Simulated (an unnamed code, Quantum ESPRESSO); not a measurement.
# Optical response of a layer of HfS2 (model structure)

A sheet has no bulk dielectric constant, so the results for HfS2 (model structure) are given per area. The cell was made here by substitution or stacking, whether or not such a phase is known. The cell is first relaxed with the unnamed code.

Method: DFT, PBE, plane waves with norm-conserving potentials (PseudoDojo), scalar-relativistic, independent-particle optical response without local fields and without the non-local commutator, in Quantum ESPRESSO 7.5.

### 1. Set-up

The cell holds 3 atoms: 1 Hf and 2 S. Its edges and angles: a = 3.549 Å, b = 3.549 Å, c = 29.615 Å, α = 90.0°, β = 90.0°, γ = 60.0°. All Ti replaced by Hf in a single layer of TiS2. Vacuum lies along c. The height across the vacuum is the one that the program set for its solve, not the one typed.

### 2. Relaxation

Spectra hang on bond lengths, so the cell is first brought to its minimum.

This step: DFT, PBE, plane-wave PAW, default files, scalar-relativistic, relaxation (unnamed code).

File input.yaml:

```yaml
crystal:
  lattice:
    - [3.5494547569, 1.8e-09, 0.0]
    - [1.77486281, 3.0738397936, 0.0]
    - [0.0, 0.0, 18.80506101]
  atoms:
    - { symbol: Hf, position: [0.0, 0.0, 0.50008804] }
    - { symbol: S, position: [0.33278501, 0.33278501, 0.57730387] }
    - { symbol: S, position: [0.66604039, 0.66604039, 0.42269613] }
  periodic: [true, true, false]
kpoints:
  mp_grid: { grid: [7, 7, 1] }
scf:
  occupations: { method: fermi_dirac, width: 0.05 }
hamiltonian:
  xc: pbe
output:
  forces: true
  stress: true
relax:
  f_tol: 0.02
  max_steps: 50
  cell: {}
```

The run is started by

```bash
dft run input.yaml --threads 4 --pin off --max-ram 8192MiB --backend cpu --events-out ev --progress --plain --runs-dir out
```

Numbers of over 12 decimals in the logs are rounded to 6 here.

The program printed:

```text
Warning: crystal.periodic: the lattice vector that does not repeat stood 0.000° off the slab's normal, 18.805 Å along it as the deck builds it. The run solves the slab on a vector along the normal, 29.615 Å long, with every atom where it was (on the deck's vector they left 15.90 Å outside them, and the widest stretch free of ions among them is 1.46 Å). A fractional position that the run reports is one of the run's ce [...]
crystal.periodic: the lattice vector that does not repeat stood 0.000° off the slab's normal, 18.805 Å along it as the deck builds it. The run solves the slab on a vector along the normal, 29.615 Å long, with every atom where it was (on the deck's vector they left 15.90 Å outside them, and the widest stretch free of ions among them is 1.46 Å). A fractional position that the run reports is one of the run's cell, which [...]
Engine: dft, aarch64-unknown-linux-gnu
Pseudopotentials: kind: paw
Pseudopotential: Hf, paw, valence charge 26, recommended cutoff 420 eV (normal), Hf.paw
Pseudopotential: S, paw, valence charge 6, recommended cutoff 420 eV (normal), S.paw
Functional definition: PBE
  parameter kappa = 0.804
  parameter beta = 0.066725
  exchange = pbe_x(kappa = kappa, mu = beta*pi^2/3)
  correlation = pbe_c(beta = beta)
Crystal: 3 atoms, lattice volume = 323.111 Å³
Basis set: ecut = 420 eV, 6273 PW (Γ), exchange–correlation on 48×48×400 points (8 copies of the dense FFT grid, shifted against one another)
Bands: 23, of which v1, the nominal top of the filled ones, is band 19 counted from 1 (18 counted from 0)
Symmetry: 2 space group operations
Space group: Cm (ITA 8), of the structure as read, at distance tolerance 6.9e-5 Å
k-points: 16 of 49 (time reversal used)
Non-local potential: Hf, projectors of the file, l = 0: 3, l = 1: 2, l = 2: 2, l = 3: 3
Non-local potential: S, projectors of the file, l = 0: 2, l = 1: 2, l = 2: 2
PAW form: soft (Blöchl's): semilocal exchange-correlation on the pseudo side does not see the compensation charge
PAW one-centre angular grid: Hf, 590 points (default); XC on 64 Gauss nodes
PAW one-centre angular grid: S, 110 points (default); XC on 64 Gauss nodes
Initial density: superposition of atomic densities (neutral atoms: chi_scale 0, normalization atom), corrected by the library's trained network
Initial wavefunctions: pseudopotential atomic-orbital guess
Functional: x = pbe(κ = 0.804, μ = 0.219515), c = pbe(β = 0.066725)
SCF iter   1: F=—  HF=-17530.123924 eV  |F-HF|=—  |Δ(HF+E_count)|=         —  Δρ=6.92e-4  dr2=3.11e-3  ethr=1.77e-3  ⟨swp⟩=13.6  Hψ=2831  notcnv=0
preconditioner: auto → Resta (q_TF=auto, 1.910 Å⁻¹)  ε∞=1.9  [insulator: Δε(μ)=1.081 eV  Ē_g=11.773 eV  σ=0.050 eV  W_gap=1.00  n_scr=18 (ndim 8)  ℏωp=11.3 eV  f_vac=0.782  D(μ)=0.00/eV (n_scr^D=0)  ε∞_Penn≈1.9  vacuum switching on, ρ_ref=1.0e-2 e/Å³]
SCF iter   2: F=—  HF=-17530.123988 eV  |F-HF|=—  |Δ(HF+E_count)|=   6.43e-5  Δρ=4.45e-4  dr2=7.60e-4  ethr=8.19e-6  ⟨swp⟩=4.0  Hψ=1277  notcnv=0
SCF iter   3: F=—  HF=-17530.124171 eV  |F-HF|=—  |Δ(HF+E_count)|=   1.83e-4  Δρ=2.05e-4  dr2=1.30e-4  ethr=2.00e-6  ⟨swp⟩=2.8  Hψ=616  notcnv=0
SCF iter   4: F=—  HF=-17530.124393 eV  |F-HF|=—  |Δ(HF+E_count)|=   2.22e-4  Δρ=9.76e-5  dr2=4.33e-5  ethr=3.41e-7  ⟨swp⟩=3.2  Hψ=756  notcnv=0
SCF iter   5: F=—  HF=-17530.124426 eV  |F-HF|=—  |Δ(HF+E_count)|=   3.26e-5  Δρ=3.48e-5  dr2=1.85e-5  ethr=1.14e-7  ⟨swp⟩=3.9  Hψ=834  notcnv=0
SCF iter   6: F=—  HF=-17530.124434 eV  |F-HF|=—  |Δ(HF+E_count)|=   8.51e-6  Δρ=1.47e-5  dr2=9.42e-7  ethr=4.86e-8  ⟨swp⟩=2.5  Hψ=483  notcnv=0
SCF iter   7: F=-17530.124435 eV  HF=-17530.124435 eV  |F-HF|=7.79e-8  |Δ(HF+E_count)|=   6.87e-7  Δρ=6.08e-6  dr2=8.98e-8  ethr=2.63e-10  ⟨swp⟩=5.7  Hψ=2422  notcnv=0
SCF 1 converged in 7 iterations: F = -17530.124435 eV  dr2 = 8.98e-8
  greatest PAW one-centre occupation: 0.999 electrons in one spin orbital (limit 2), on the Hf atom at site 0 (counted from 0), in its partial waves of l = 0
relax step   1: F+E_penalty+E_count = -17530.12443526 eV  Δ(F+E_penalty+E_count) = +0.000e0 eV  max|allowed force component| = 5.073e-1 eV/Å  Δτ_max = 0.0000 Å  P = +4.195 N/m  Ω = 323.111 Å³  fix = [c, alpha, beta]  reactions: c +0.000 N/m; alpha -0.000, beta -0.000 N/m/rad  (7 SCF iters, dr2 threshold 1.00e-7 eV, accepted)
Crystal: 3 atoms, lattice volume = 341.360 Å³
Basis set: ecut = 420 eV, 6543 PW (Γ), exchange–correlation on 48×48×400 points (8 copies of the dense FFT grid, shifted against one another)
Initial density: handed on by an earlier stage of this run
Initial wavefunctions: those handed on with the density
iter 1 solved again at ethr=1.73e-4 eV; its pass at ethr=3.10e-3 eV (dr2=6.57e-2 eV) is discarded
SCF iter   1: F=—  HF=-17530.211779 eV  |F-HF|=—  |Δ(HF+E_count)|=         —  Δρ=2.05e-3  dr2=6.78e-2  ethr=1.73e-4  ⟨swp⟩=2.4  Hψ=2862  notcnv=0
preconditioner: auto → none  [insulator: Δε(μ)=1.323 eV  Ē_g=11.657 eV  σ=0.050 eV  W_gap=1.00  n_scr=16 (ndim 8)  ℏωp=11.0 eV  f_vac=0.782  D(μ)=0.00/eV (n_scr^D=0)  ε∞_Penn≈1.9]
SCF iter   2: F=—  HF=-17530.214816 eV  |F-HF|=—  |Δ(HF+E_count)|=   3.04e-3  Δρ=2.44e-3  dr2=8.67e-2  ethr=1.73e-4  ⟨swp⟩=4.5  Hψ=845  notcnv=0
SCF iter   3: F=—  HF=-17530.196914 eV  |F-HF|=—  |Δ(HF+E_count)|=   1.79e-2  Δρ=4.06e-4  dr2=8.73e-4  ethr=1.73e-4  ⟨swp⟩=3.1  Hψ=654  notcnv=0
SCF iter   4: F=—  HF=-17530.197540 eV  |F-HF|=—  |Δ(HF+E_count)|=   6.26e-4  Δρ=3.99e-4  dr2=5.02e-3  ethr=2.30e-6  ⟨swp⟩=3.8  Hψ=959  notcnv=0
SCF iter   5: F=—  HF=-17530.196987 eV  |F-HF|=—  |Δ(HF+E_count)|=   5.53e-4  Δρ=1.38e-4  dr2=1.55e-4  ethr=2.30e-6  ⟨swp⟩=3.4  Hψ=635  notcnv=0
SCF iter   6: F=—  HF=-17530.196959 eV  |F-HF|=—  |Δ(HF+E_count)|=   2.79e-5  Δρ=3.56e-5  dr2=3.89e-6  ethr=4.07e-7  ⟨swp⟩=3.7  Hψ=775  notcnv=0
SCF iter   7: F=—  HF=-17530.196959 eV  |F-HF|=—  |Δ(HF+E_count)|=   4.14e-7  Δρ=1.79e-5  dr2=5.33e-7  ethr=1.02e-8  ⟨swp⟩=3.0  Hψ=842  notcnv=0
SCF iter   8: F=-17530.196959 eV  HF=-17530.196959 eV  |F-HF|=4.28e-8  |Δ(HF+E_count)|=   1.10e-7  Δρ=6.02e-6  dr2=7.07e-8  ethr=7.89e-10  ⟨swp⟩=6.7  Hψ=1936  notcnv=0
SCF 2 converged in 8 iterations: F = -17530.196959 eV  dr2 = 7.07e-8
relax step   2: F+E_penalty+E_count = -17530.19695931 eV  Δ(F+E_penalty+E_count) = -7.252e-2 eV  max|allowed force component| = 2.185e-1 eV/Å  Δτ_max = 0.0132 Å  P = -0.352 N/m  Ω = 341.360 Å³  energy of the carried Pulay correction = -5.472e-4 eV  fix = [c, alpha, beta]  reactions: c -0.000 N/m; alpha +0.000, beta +0.000 N/m/rad  (8 SCF iters, dr2 threshold 3.00e-7 eV, accepted)
Crystal: 3 atoms, lattice volume = 345.082 Å³
Basis set: ecut = 420 eV, 6687 PW (Γ), exchange–correlation on 48×48×400 points (8 copies of the dense FFT grid, shifted against one another)
iter 1 solved again at ethr=1.47e-5 eV; its pass at ethr=3.10e-3 eV (dr2=5.59e-3 eV) is discarded
SCF iter   1: F=—  HF=-17530.199896 eV  |F-HF|=—  |Δ(HF+E_count)|=         —  Δρ=8.38e-4  dr2=6.02e-3  ethr=1.47e-5  ⟨swp⟩=3.1  Hψ=2806  notcnv=0
preconditioner: auto → none  [insulator: Δε(μ)=1.395 eV  Ē_g=11.672 eV  σ=0.050 eV  W_gap=1.00  n_scr=16 (ndim 8)  ℏωp=10.9 eV  f_vac=0.784  D(μ)=0.00/eV (n_scr^D=0)  ε∞_Penn≈1.9]
SCF iter   2: F=—  HF=-17530.199700 eV  |F-HF|=—  |Δ(HF+E_count)|=   1.96e-4  Δρ=6.53e-4  dr2=5.52e-3  ethr=1.47e-5  ⟨swp⟩=3.2  Hψ=782  notcnv=0
SCF iter   3: F=—  HF=-17530.198522 eV  |F-HF|=—  |Δ(HF+E_count)|=   1.18e-3  Δρ=2.54e-4  dr2=2.34e-4  ethr=1.45e-5  ⟨swp⟩=2.4  Hψ=520  notcnv=0
SCF iter   4: F=—  HF=-17530.198625 eV  |F-HF|=—  |Δ(HF+E_count)|=   1.03e-4  Δρ=1.37e-4  dr2=5.36e-4  ethr=6.16e-7  ⟨swp⟩=3.5  Hψ=827  notcnv=0
SCF iter   5: F=—  HF=-17530.198561 eV  |F-HF|=—  |Δ(HF+E_count)|=   6.38e-5  Δρ=4.93e-5  dr2=9.34e-6  ethr=6.16e-7  ⟨swp⟩=2.6  Hψ=479  notcnv=0
SCF iter   6: F=—  HF=-17530.198562 eV  |F-HF|=—  |Δ(HF+E_count)|=   1.33e-6  Δρ=2.39e-5  dr2=2.04e-6  ethr=2.46e-8  ⟨swp⟩=3.2  Hψ=875  notcnv=0
SCF iter   7: F=—  HF=-17530.198560 eV  |F-HF|=—  |Δ(HF+E_count)|=   2.15e-6  Δρ=7.70e-6  dr2=2.45e-7  ethr=7.89e-10  ⟨swp⟩=5.6  Hψ=2350  notcnv=0
SCF iter   8: F=-17530.198560 eV  HF=-17530.198560 eV  |F-HF|=2.52e-9  |Δ(HF+E_count)|=   1.99e-7  Δρ=1.14e-6  dr2=3.64e-9  ethr=6.46e-10  ⟨swp⟩=5.3  Hψ=1588  notcnv=0
SCF 3 converged in 8 iterations: F = -17530.198560 eV  dr2 = 3.64e-9
relax step   3: F+E_penalty+E_count = -17530.19855976 eV  Δ(F+E_penalty+E_count) = -1.600e-3 eV  max|allowed force component| = 1.222e-1 eV/Å  Δτ_max = 0.0382 Å  P = -0.096 N/m  Ω = 345.082 Å³  energy of the carried Pulay correction = -6.551e-4 eV  fix = [c, alpha, beta]  reactions: c -0.000 N/m; alpha +0.000, beta +0.000 N/m/rad  (8 SCF iters, dr2 threshold 3.00e-7 eV, accepted)
[...]
relax step   4: F+E_penalty+E_count = -17530.20104661 eV  Δ(F+E_penalty+E_count) = -2.487e-3 eV  max|allowed force component| = 7.850e-3 eV/Å  Δτ_max = 0.0164 Å  P = +0.002 N/m  Ω = 342.402 Å³  energy of the carried Pulay correction = -5.775e-4 eV  fix = [c, alpha, beta]  reactions: c +0.000 N/m; alpha -0.000, beta -0.000 N/m/rad  (7 SCF iters, dr2 threshold 3.00e-7 eV, accepted)
Basis set: ecut = 420 eV, 6591 PW (Γ), exchange–correlation on 50×50×400 points (8 copies of the dense FFT grid, shifted against one another)
Initial wavefunctions: pseudopotential atomic-orbital guess (no wavefunctions were taken with the density)
iter 1 solved again at ethr=7.87e-8 eV; its pass at ethr=3.10e-3 eV (dr2=2.99e-5 eV) is discarded
SCF iter   1: F=—  HF=-17530.201670 eV  |F-HF|=—  |Δ(HF+E_count)|=         —  Δρ=2.68e-5  dr2=3.28e-7  ethr=7.87e-8  ⟨swp⟩=6.4  Hψ=4682  notcnv=0
preconditioner: auto → none  [insulator: Δε(μ)=1.346 eV  Ē_g=11.672 eV  σ=0.050 eV  W_gap=1.00  n_scr=16 (ndim 8)  ℏωp=11.0 eV  f_vac=0.782  D(μ)=0.00/eV (n_scr^D=0)  ε∞_Penn≈1.9]
SCF iter   2: F=—  HF=-17530.201653 eV  |F-HF|=—  |Δ(HF+E_count)|=   1.71e-5  Δρ=1.63e-5  dr2=4.59e-7  ethr=8.64e-10  ⟨swp⟩=3.7  Hψ=1026  notcnv=0
SCF iter   3: F=—  HF=-17530.201654 eV  |F-HF|=—  |Δ(HF+E_count)|=   1.28e-6  Δρ=8.95e-6  dr2=2.12e-7  ethr=8.64e-10  ⟨swp⟩=2.5  Hψ=728  notcnv=0
SCF iter   4: F=—  HF=-17530.201655 eV  |F-HF|=—  |Δ(HF+E_count)|=   7.87e-7  Δρ=5.38e-6  dr2=2.00e-7  ethr=5.59e-10  ⟨swp⟩=2.9  Hψ=628  notcnv=0
SCF iter   5: F=—  HF=-17530.201655 eV  |F-HF|=—  |Δ(HF+E_count)|=   3.23e-7  Δρ=3.41e-6  dr2=6.05e-8  ethr=5.27e-10  ⟨swp⟩=2.4  Hψ=481  notcnv=0
SCF iter   6: F=—  HF=-17530.201655 eV  |F-HF|=—  |Δ(HF+E_count)|=   1.65e-7  Δρ=2.00e-6  dr2=1.28e-8  ethr=1.59e-10  ⟨swp⟩=2.8  Hψ=574  notcnv=0
SCF iter   7: F=—  HF=-17530.201655 eV  |F-HF|=—  |Δ(HF+E_count)|=   1.26e-7  Δρ=6.06e-7  dr2=4.78e-10  ethr=3.38e-11  ⟨swp⟩=2.8  Hψ=641  notcnv=0
SCF iter   8: F=-17530.201655 eV  HF=-17530.201655 eV  |F-HF|=2.74e-9  |Δ(HF+E_count)|=   2.85e-8  Δρ=1.22e-7  dr2=1.41e-11  ethr=1.00e-12  ⟨swp⟩=8.8  Hψ=3124  notcnv=0
SCF 5 converged in 8 iterations: F = -17530.201655 eV  dr2 = 1.41e-11
relax step   5: F+E_penalty+E_count = -17530.20165549 eV  Δ(F+E_penalty+E_count) = -6.089e-4 eV  max|allowed force component| = 7.485e-3 eV/Å  Δτ_max = 0.0000 Å  P = +0.004 N/m  Ω = 342.402 Å³  fix = [c, alpha, beta]  reactions: c +0.000 N/m; alpha -0.000, beta -0.000 N/m/rad  stress off target by 4.17e-3 N/m on what of the cell is left free  SCF on the basis re-selected at this cell (its energy is not comparable with the rows above)  (8 SCF iters)
basis re-selected at this cell: Δ(F+E_penalty+E_count) = -6.089e-4 eV, ΔP = +0.002 N/m vs the last step (what re-selecting the basis moved, of the pressure what is left beyond the Pulay correction that the steps carried, after the strain that the cell walked since its last selection, with what the two solves' SCF thresholds leave and, on support functions, any second-order correction that the steps lacked; it is no measure of the basis error at this ecutwfc). The dense FFT grid was sized anew with the basis: this SCF ran on 25×25×200 points, the steps before it on 24×24×200, so part of this shift can come from that change (see relax.cell in the input reference). [rest of the remark cut]
SCF converged after 8 iterations
Free energy (F): -17530.201655 eV
Harris-Foulkes:  -17530.201655 eV  (|F-HF|=2.74e-9)
Internal energy: -17530.201655 eV  (E = F + TS)
E sigma→0 (E₀):  -17530.201655 eV
Entropy (-TS):   -0.000000 eV (-0.000 meV/atom)
Fermi energy:    -5.763269 eV
--- Per-component energies (eV) ---
  E_band       = -791.607766
  E_kinetic    = 633.015978
  E_local      = -77680.351177  (includes V_loc(G=0)·N_el)
  E_nonlocal   = -1187.015415
  E_hartree    = 38233.573118
  E_xc         = -493.553859
  E_vxc        = -440.028406  (∫ρ·V_xc dr)
  E_paw        = -8127.188656  (= ΣΔE_a)
  E_vpaw       = 1415.625094  (= ΣTr[D̂ρ^β])
  E_aug_tail   = 0.000002  (compensation charges beyond the density's cutoff)
  E_ewald      = 31091.318356
  E_smearing   = -0.000000  (= −TS)
  E_closure    = 0.000000  (closes the sum)
  Σ components = -17530.201655   (vs F -17530.201655, Δ=0.00e0)
--- Forces (eV/Å), atoms counted from 1 ---
  atom   1  Hf    -0.00158637    -0.00091585    -0.00021681
  atom   2  S      0.00082525     0.00047644     0.00748478
  atom   3  S      0.00076120     0.00043946    -0.00726785
  max |Σ_I F_I| component: 1.16e-7 eV/Å
--- 2D stress c σ (N/m, compression-positive) ---
        0.004144       0.000046      -0.000000
        0.000046       0.004091      -0.000000
       -0.000000      -0.000000       0.000000
  P = ½ c Tr σ = 0.0041 N/m
--- Relaxed structure (4 steps of the walk, 4 accepted, 1 SCFs on fresh bases) ---
  F+E_penalty+E_count = -17530.20165549 eV   max|allowed force component| = 7.485e-3 eV/Å   (the final SCF, on the basis selected at the relaxed cell)
  cell:  # Å, volume = 342.4023 Å³
    - [3.653831, -8.080173456672245e-5, 0]
    - [1.826985, 3.164271, 0]
    - [0, 0, 29.614816]
  atoms:
    - { symbol: Hf, position: [-0.000334019, -0.000334019, 0.317513] }
    - { symbol: S, position: [0.332912, 0.332912, 0.366288] }
    - { symbol: S, position: [0.666247, 0.666247, 0.268738] }
```

Elapsed: 12 s, on 4 threads of Arm Neoverse V2, shared host; peak memory 0.6 GiB.

With the open boundary the program solves in a cell lengthened to 29.6 Å along the normal; volumes below are of that cell.

The steps of the relaxation:

| step | energy less that of the first step (eV) | largest force component (eV/Å) | volume (Å³) |
| --- | --- | --- | --- |
| 1 | 0.0000 | 0.5073 | 323.11 |
| 2 | -0.0725 | 0.2185 | 341.36 |
| 3 | -0.0741 | 0.1222 | 345.08 |
| 4 | -0.0766 | 0.0078 | 342.40 |
| 5* | -0.0772 | 0.0075 | 342.40 |

Relaxation steps marked * repeat the geometry before them on a plane-wave basis chosen anew for their cell, so energy and pressure can jump there.

The run keeps the 2 symmetry operations that it works with, so distortions that break them were not tested.

| cell as run | before | after | change |
| --- | --- | --- | --- |
| a (Å) | 3.549 | 3.654 | +2.9 % |
| b (Å) | 3.549 | 3.654 | +2.9 % |

The relaxed structure:

```xyz
3
Lattice="3.6538 -0.0001 0.0000 1.8270 3.1643 0.0000 0.0000 0.0000 29.6148" Properties=species:S:1:pos:R:3
Hf   -0.0018   -0.0011    9.4031
S     1.8246    1.0534   10.8475
S     3.6516    2.1081    7.9586
```

The relaxation ends with a largest force component of 0.0075 eV/Å.

(Continued in part 2 of 4.)

[Machine, clock, banner and «Message from routine» lines are left out of the logs.]

[Logs are printed without paths, hosts, clocks, repeated set-up lines and the standing remarks that a program may print on its own settings, such as how far it seeks lower states.]

[Hosts, paths, dates, database ids (printed as entryN), source tags and the programs' standing remarks are cut or masked in the printed files.]
